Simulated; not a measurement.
# HfN (Fm-3m): pressure against volume, fitted and tested on a withheld row

The database entry behind the starting cell differs from later determinations by our own check (about 0.3 % short), so it need not match the best structure at ambient conditions.

System: HfN (Fm-3m), 1 N and 1 Hf in the cell. From the study “HfN (Fm-3m): zone-centre modes under pressure”.

Method: DFT PBEsol, scalar-relativistic, plane waves, PAW; PAW set soft_1. Settings shared by all rows: cutoff 420 eV, 16×16×16 k-mesh. Spin-orbit coupling is left out, which can matter for the heavy elements here. The runs are without spin polarisation, although the cell has an odd electron count. The PAW files were made for PBE; the program adapts parts of them to the functional of the run, but their partial waves stay those of PBE, an approximation that was not tested in this session. Only the zone centre was solved, so an instability at another wavevector cannot show here.

Each row is one cell with its response, relaxed at fixed volume as far as symmetry leaves anything free; energies are extrapolated to zero smearing, and E0 is that at rest; shape and atoms are relaxed in each cell where symmetry leaves them free; all runs use 16×16×16 k points and Methfessel-Paxton smearing of 0.2 eV.

Computed values, one withheld:

| volume (Å³/atom) | pressure (GPa) |
| --- | --- |
| 10.263 | 37.47 |
| 10.491 | 28.31 |
| 10.719 | 20.07 |
| 10.947 | 12.66 |
| 11.175 | 5.99 |
| 11.289 | 2.92 |
| 11.403 | 0.00 |
| 11.631 | -5.40 |
| 11.859 | -10.25 |
| 12.087 | ? |

**Question.** Fit the rows given and predict the pressure at volume = 12.087 Å³/atom.

**Law.** The bulk modulus is B = −dP/d ln V, and it changes with volume, so the pressure is fitted as a parabola in u = ln(V/11.289). In symbols, P = c0 + c1 u + c2 u², with pressure in GPa.

**Fit.** Least squares on 9 rows gives c0 = 2.876, c1 = -298.329 and c2 = 672.195.

```csv
volume (Å³/atom),u,computed,fit,computed − fit
10.263,-0.095284,37.47,37.405,0.065
10.491,-0.073311,28.31,28.360,-0.050
10.719,-0.051811,20.07,20.137,-0.067
10.947,-0.030763,12.66,12.690,-0.030
11.175,-0.01015,5.99,5.973,0.017
11.289,0,2.92,2.876,0.044
11.403,0.010048,0.00,-0.054,0.054
11.631,0.029845,-5.40,-5.429,0.029
11.859,0.049258,-10.25,-10.188,-0.062
```

At V = 11.289, where u = 0, the slope gives B = −dP/d ln V = 298 GPa. The fit crosses zero pressure at u = 0.00986, V = 11.4 Å³/atom.

**Prediction.** At volume = 12.087 Å³/atom, u = 0.068302, so the law predicts -14.365 GPa. The computed value is -14.62 GPa, 0.255 below the prediction (1.8 % of it). The row lies beyond the fitted rows, so this is an extrapolation. The miss is 5.2 times the rms residual of the fit, 0.049.

Measured cost of this study's runs, whether or not they are used above (PBEsol, HfN, 2 atoms, k-mesh 16×16×16, cutoff 420 eV), all on 4 threads of Intel Xeon Platinum 8375C at 2.90GHz (Ice Lake), shared host:

| run | runs | wall time |
| --- | --- | --- |
| cell relaxation | 2 | 3.9 to 4.1 s each |
| DFPT phonons | 10 | 10 to 11 s each |
| SCF | 9 | 0.99 to 1.2 s each |

[Logs are printed without paths, hosts, clocks, repeated set-up lines and the standing remarks that a program may print on its own settings, such as how far it seeks lower states.]

[Hosts, paths, dates, database ids (printed as entryN), source tags and the programs' standing remarks are cut or masked in the printed files.]
